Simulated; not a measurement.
# BP (F-43m): H_i (antibonding, by P), q = −1, part 2 of 2

Wanted: the geometry of H_i (antibonding, by P) at charge −1 in BP (F-43m), and the states that it brings. We take a cell of 54 host atoms with 1 H put in.

Plane-wave PAW DFT, PBE; relaxation and single points of a defect supercell at fixed charge in a uniform background.

So far: The starting structure; Relaxation, PBE.

### 3. Levels and charges at this geometry

Level of this step: plane-wave PAW DFT, PBE; single point of a charged defect supercell on the structure relaxed with PBE; PAW set soft_1.

Defect states can disperse in a cell of this size, so the energy is taken again at a 2×2×2 shifted mesh, on the relaxed structure. This run also reports how far each state near the gap is spread.

The sampling is now a 2×2×2 shifted mesh.

Input file qm1.point/input.yaml:

```yaml
crystal:
  checkpoint: "../qm1.relax_smeared.run"
  host: checkpoint
total_charge: -1
basis:
  ecutwfc: 420
  xc_grid: 2
hamiltonian:
  xc: pbe
  pseudopotentials: { kind: paw, paw: { folder: soft_1 } }
kpoints:
  mp_grid: { grid: [2, 2, 2], shift: [0.5, 0.5, 0.5] }
scf:
  occupations: { method: fermi_dirac, width: 0.01 }
  max_iter: 80
output:
  forces: true
  eigenvalues: true
  charged_corrections:
    epsilon: 9.31
    static_epsilon: 9.42
    defect_position: [0.189277, 0.522611, 0.522611]
  eigenstates: { localisation: true }
  populations: true
  band_densities: [{ bands: [v1, v1] }, { bands: [c1, c1] }]
  write_density: true
  write_potential: true
  volumetric_format: npy
  elf: true
checkpoint:
  read: "../qm1.relax_smeared.run"
  write: "../qm1.point.run"
  compress: false
  write_wavefunctions: false
  write_every: 100000
```

Run with:

```console
$ dft run input.yaml --threads 4 --pin off --max-ram 7536MiB --backend cpu --events-out ev --progress --plain --runs-dir out
```

Numbers of over 12 decimals in the logs are rounded to 6 here.

The program printed:

```text
[...]
crystal.checkpoint: the structure is that of <dir>, a `relax` run, at its step 6: its result, under pbe at a charge of -1 e; 55 atoms read, 0 with a starting moment; crystal.structure_sha256 for this input is
[...]
Crystal: 55 atoms, lattice volume = 635.029 Å³
Basis set: ecut = 420 eV, 12339 PW (Γ), exchange–correlation on 144×144×144 points (8 copies of the dense FFT grid, shifted against one another)
Bands: 164, of which v1, the nominal top of the filled ones, is band 109 counted from 1 (108 counted from 0)
Symmetry: 1 space group operations
[...]
k-points: 4 of 8 (time reversal used)
[...]
SCF iter   7: F=-24639.614734 eV  HF=-24639.614734 eV  |F-HF|=1.84e-8  |Δ(HF+E_count)|=   2.56e-7  Δρ=1.78e-6  dr2=2.68e-8  ethr=4.59e-11  ⟨swp⟩=17.0  Hψ=4903  notcnv=0
SCF 1 converged in 7 iterations: F = -24639.614734 eV  dr2 = 2.68e-8
[...]
SCF converged after 7 iterations
Free energy (F): -24639.614734 eV
[...]
Internal energy: -24639.614734 eV  (E = F + TS)
E sigma→0 (E₀):  -24639.614734 eV
Fermi energy:    10.206569 eV
[...]
--- Forces (eV/Å), atoms counted from 1 ---
  atom   1  B     -0.00675040     0.03621419     0.03497554
  atom   2  P      0.06562749     0.02941632     0.02954828
  [... 1 atom left out ...]
  atom   4  P     -0.22421857     0.22520141    -0.22211286
  [... 3 atoms left out ...]
  atom   8  P     -0.22098806    -0.22337198     0.22249635
  [... 1 atom left out ...]
  atom  10  P      0.20472338     0.20850907     0.20463551
  atom  11  B      0.03614828     0.03100451    -0.25281125
  [... 5 atoms left out ...]
  atom  17  B      0.28157095     0.00805738     0.00991915
  [... 9 atoms left out ...]
  atom  27  B     -0.25464007     0.03462299     0.03369790
  [... 1 atom left out ...]
  atom  29  B      0.01300695     0.28473662     0.01111500
  [... 3 atoms left out ...]
  atom  33  B      0.01092492     0.01078921     0.28098543
  [... 12 atoms left out ...]
  atom  46  P      0.22123518    -0.22308125    -0.22470059
  [... 8 atoms left out ...]
  atom  55  H     -0.01766035    -0.01980711    -0.01794399
  max |Σ_I F_I| component: 8.73e-7 eV/Å
--- Charged-cell corrections in eV (Makov–Payne, q = -1.000 e, ε = 9.310 of the electrons, 9.420 with the ions) ---
[...]
E_corr1          = +0.259865  (monopole, q²α_M/2εL)
  F Makov-Payne    = n/a  (the rows are of the electrons' constant alone; dft place-levels tells what screens the charge)
[...]
--- Band table (eV) ---
[...]
[... further k-points left out ...]
--- Löwdin populations: 55 sites ---
  site symbol       q [e]
     0      B      3.6410
     1      P      4.3184
  [... 1 atom left out ...]
     3      P      4.2946
  [... 3 atoms left out ...]
     7      P      4.2946
  [... 1 atom left out ...]
     9      P      4.2920
    10      B      3.6466
  [... 5 atoms left out ...]
    16      B      3.6478
  [... 9 atoms left out ...]
    26      B      3.6466
  [... 1 atom left out ...]
    28      B      3.6477
  [... 3 atoms left out ...]
    32      B      3.6478
  [... 12 atoms left out ...]
    45      P      4.2947
  [... 8 atoms left out ...]
    54      H      1.1931
  spilling = 0.008216 (of n_electrons = 218.000000)
--- Band densities, each state counted as filled ---
  window                                       electrons  max residual (eV)  cut levels
  bands: [v1, v1]                               2.000000             2.9e-9           0
  bands: [c1, c1]                               2.000000             1.8e-4           1
```

Elapsed: 25 s, on 4 threads of Arm Neoverse V2, shared host; peak memory 2.1 GiB.

Under PBE at a 2×2×2 shifted mesh the largest force component on this structure is 0.28 eV/Å, so it isn't at rest in these settings.

From eigenstates.tsv, first k-point; energies on the run's zero. The participation number counts the atoms that a state is spread over, of 55; bands count from 0.

```
spin  band  energy (eV)  occupation  participation  largest share on  share
both   103        8.066        2.00           52.0               B31   0.03
both   104        8.066        2.00           52.0               B23   0.03
both   105        8.220        2.00           52.0               B35   0.04
both   106        8.965        2.00           52.6               B31   0.03
both   107        8.965        2.00           52.6               B23   0.03
both   108        9.151        2.00           10.1               H55   0.28
both   109       10.793        0.00           53.8               P38   0.02
both   110       10.793        0.00           53.8               P38   0.02
both   111       10.893        0.00           50.5               P38   0.03
both   112       11.128        0.00           49.2               B51   0.03
both   113       11.128        0.00           49.2               B47   0.03
```

Under PBE at the first k-point of a 2×2×2 shifted mesh, the highest filled state is spread over 10 of 55 atoms, and the lowest empty one, 1.64 eV above it, is spread over 54 of 55 atoms.

Valence electrons by atom (Löwdin), nearest atoms first, with the excess over far atoms of the same element, which can also hold differences between inequivalent host sites (the log counts sites from 0):

```csv
atom,distance from the centre (Å),electrons,excess
H55,0.52,1.193,-
P10,1.40,4.292,-0.029
B29,2.03,3.648,0.007
B17,2.03,3.648,0.007
B33,2.03,3.648,0.007
P4,2.15,4.295,-0.026
P46,2.15,4.295,-0.026
P8,2.15,4.295,-0.026
```

Smooth density of the highest filled band in the ac plane at fractional y = 0.523, through the centre, with atoms of H within 0.45 Å of it.

Values in Å⁻³, 13 rows by 16 columns, each cell a mean:
```
0.00 0.00 0.00 0.00 0.00 0.00 0.00 0.00 0.00 0.00 0.00 0.00 0.00 0.00 0.00 0.00
0.00 0.00 0.00 0.00 0.00 0.00 0.00 0.00 0.00 0.00 0.00 0.00 0.00 0.00 0.00 0.00
0.00 0.00 0.00 0.00 0.00 0.00 0.00 0.00 0.00 0.00 0.00 0.00 0.00 0.00 0.00 0.00
0.00 0.00 0.01 0.00 0.00 0.01 0.00 0.00 0.00 0.00 0.00 0.00 0.01 0.00 0.01 0.01
0.00 0.01 0.01 0.01 0.01 0.00 0.00 0.00 0.00 0.00 0.00 0.00 0.00 0.00 0.01 0.01
0.01 0.09 0.15 0.05 0.01 0.01 0.00 0.00 0.00 0.00 0.00 0.00 0.00 0.00 0.01 0.01
0.01 0.10 0.46 0.26 0.03 0.01 0.01 0.00 0.00 0.00 0.00 0.00 0.00 0.00 0.00 0.01
0.00 0.01 0.08 0.12 0.03 0.00 0.00 0.00 0.00 0.00 0.00 0.00 0.00 0.00 0.00 0.00
0.00 0.00 0.00 0.01 0.00 0.00 0.00 0.00 0.00 0.00 0.00 0.00 0.00 0.00 0.00 0.00
0.00 0.00 0.01 0.01 0.01 0.01 0.01 0.00 0.00 0.00 0.00 0.00 0.00 0.00 0.00 0.00
0.00 0.00 0.00 0.00 0.00 0.00 0.00 0.00 0.00 0.00 0.00 0.00 0.00 0.00 0.00 0.00
0.00 0.00 0.00 0.00 0.00 0.01 0.00 0.00 0.00 0.00 0.00 0.00 0.00 0.00 0.00 0.00
0.00 0.00 0.00 0.00 0.00 0.00 0.00 0.00 0.00 0.00 0.00 0.00 0.00 0.00 0.00 0.00
```
Columns run along a (9.6 Å), rows up along c (9.6 Å). Atoms in or near the plane, at fractional coordinates: H at (0.17, 0.50).

Smooth density of the lowest empty band in the ac plane at fractional y = 0.523, through the centre, with atoms of H within 0.45 Å of it.

Values in units of 1e-2 Å⁻³, 13 rows by 16 columns, each cell a mean:
```
0.3 0.2 0.4 0.7 0.3 0.2 0.2 0.3 0.5 0.3 0.2 0.2 0.2 0.4 0.5 0.3
0.5 0.4 0.4 0.7 0.6 0.6 0.6 0.5 0.5 0.6 0.5 0.4 0.3 0.4 0.7 0.6
0.3 0.4 0.4 0.4 0.3 0.4 0.6 0.6 0.5 0.4 0.3 0.3 0.4 0.3 0.3 0.3
0.2 0.3 0.5 0.5 0.2 0.2 0.4 0.5 0.7 0.4 0.2 0.2 0.3 0.3 0.2 0.1
0.1 0.2 0.3 0.8 0.4 0.1 0.2 0.3 0.6 0.4 0.1 0.1 0.2 0.2 0.2 0.1
0.3 0.7 1.0 0.5 0.5 0.7 0.4 0.3 0.6 0.7 0.5 0.3 0.3 0.3 0.5 0.4
0.3 0.5 2.9 1.6 0.3 0.5 0.5 0.4 0.4 0.5 0.5 0.5 0.4 0.4 0.4 0.5
0.3 0.2 0.4 0.8 0.3 0.2 0.3 0.4 0.4 0.3 0.2 0.3 0.4 0.5 0.4 0.3
0.2 0.3 0.3 0.4 0.2 0.1 0.2 0.3 0.6 0.4 0.2 0.1 0.2 0.4 0.5 0.2
0.4 0.3 0.4 0.6 0.2 0.2 0.2 0.3 0.6 0.6 0.3 0.3 0.3 0.5 0.7 0.3
0.5 0.5 0.4 0.4 0.3 0.2 0.3 0.3 0.4 0.5 0.4 0.5 0.5 0.5 0.7 0.5
0.2 0.4 0.4 0.3 0.2 0.2 0.3 0.3 0.4 0.2 0.1 0.2 0.4 0.5 0.4 0.2
0.2 0.3 0.4 0.5 0.2 0.1 0.2 0.3 0.5 0.3 0.1 0.1 0.2 0.4 0.5 0.2
```
Columns run along a (9.6 Å), rows up along c (9.6 Å). Atoms in or near the plane, at fractional coordinates: H at (0.17, 0.50).

ELF in the ac plane at fractional y = 0.523, through the centre, with atoms of H within 0.45 Å of it. It is the smooth field of the valence electrons, not physical close to the nuclei.

Values, 13 rows by 16 columns, each cell a mean:
```
0.60 0.26 0.42 0.62 0.60 0.65 0.36 0.32 0.60 0.59 0.66 0.48 0.25 0.53 0.60 0.63
0.60 0.23 0.09 0.35 0.59 0.63 0.38 0.09 0.25 0.54 0.64 0.50 0.13 0.15 0.46 0.62
0.47 0.22 0.07 0.09 0.29 0.49 0.32 0.09 0.07 0.21 0.45 0.42 0.14 0.06 0.14 0.38
0.30 0.28 0.40 0.42 0.39 0.33 0.27 0.35 0.43 0.43 0.37 0.29 0.30 0.38 0.43 0.42
0.49 0.22 0.46 0.60 0.62 0.61 0.32 0.41 0.64 0.61 0.66 0.44 0.31 0.58 0.62 0.62
0.54 0.44 0.56 0.52 0.52 0.62 0.36 0.13 0.38 0.58 0.63 0.50 0.15 0.26 0.55 0.54
0.49 0.45 0.92 0.74 0.41 0.56 0.37 0.07 0.07 0.31 0.56 0.46 0.12 0.04 0.21 0.52
0.30 0.20 0.41 0.56 0.28 0.26 0.28 0.24 0.26 0.28 0.31 0.30 0.24 0.25 0.27 0.30
0.46 0.30 0.51 0.56 0.55 0.52 0.32 0.45 0.63 0.62 0.62 0.37 0.36 0.61 0.61 0.64
0.60 0.25 0.31 0.57 0.55 0.63 0.39 0.21 0.51 0.58 0.62 0.51 0.19 0.42 0.58 0.60
0.59 0.23 0.05 0.22 0.52 0.61 0.35 0.07 0.13 0.44 0.63 0.50 0.13 0.08 0.34 0.61
0.39 0.23 0.13 0.14 0.23 0.36 0.28 0.15 0.13 0.19 0.34 0.35 0.18 0.13 0.16 0.29
0.37 0.30 0.49 0.56 0.56 0.44 0.29 0.44 0.56 0.56 0.50 0.31 0.36 0.55 0.56 0.55
```
Columns run along a (9.6 Å), rows up along c (9.6 Å). Atoms in or near the plane, at fractional coordinates: H at (0.17, 0.50).

From the caveats of place-levels on the PBE run of this state at a 2×2×2 shifted mesh, each cut to its opening words:

- charge −1: it parts from the run at its places by a charge that spreads by about 1.4 Å along one vector (1.4 Å or more is wide), by its potential at epsilon 9.31, taken [...]
- charge −1: the host's ions (past the first shell or, of a walk that freed a part, those that it held) aren't shown at rest: they stand up to 0.052 Å off their sites, 3.69 [...]

### 4. Outcome

| Item | Value |
| --- | --- |
| charge | −1 |
| total moment | none, the run has no spin polarisation |
| energy gained in the first finished relaxation of this state as set up | 2.28 eV, from the start as set up |
| largest displacement from the places given at the start | 0.52 Å |
| neighbours of H55 | P 1.92, P 1.92, P 1.92, P 1.92, B 2.28, B 2.28, B 2.28, B 2.29, B 2.29, B 2.29 Å |
| highest filled state at the first k-point | spread over 10 of 55 atoms |
| lowest empty state at the first k-point | 1.64 eV above it, spread over 54 of 55 atoms |

What this shows: At charge −1 the cell relaxes by 2.28 eV from its start (a figure that depends in part on that start) in its first finished relaxation; after the last one (PBE) atoms stand up to 0.52 Å from the places given at the start; at the first k-point the highest filled state is spread over 10 of 55 atoms and the lowest empty one lies 1.64 eV above it. place-levels (PBE) holds charge −1 at 0 μB, and puts (+1/−1) at 0.00 eV (with band filling) above the valence top, with a gap of 1.25 eV. The energy fell by 2.284 eV from the randomly displaced start; against the sites as typed, H55 ends farthest off, by 0.52 Å, once the mean shift is taken out. Against a neutral run at the same places, place-levels reads the difference in charge as wide (1.37 Å where it is widest against the cell, wide from 1.36 Å); the carrier so read can be that of either run. Limits: PBE makes the gap too small and tends to spread out bound carriers; force components of up to 0.28 eV/Å remain in a run at the final settings.

[Logs are printed without paths, hosts, clocks, repeated set-up lines and the standing remarks that a program may print on its own settings, such as how far it seeks lower states.]

[Hosts, paths, dates, database ids (printed as entryN), source tags and the programs' standing remarks are cut or masked in the printed files.]

[A defect's name tells the site on which it was built; relaxed atoms can leave that site.]

[For some hosts the program warned that the k-mesh of the response run may be too coarse for force constants and the static dielectric constant; such warnings are not shown here.]
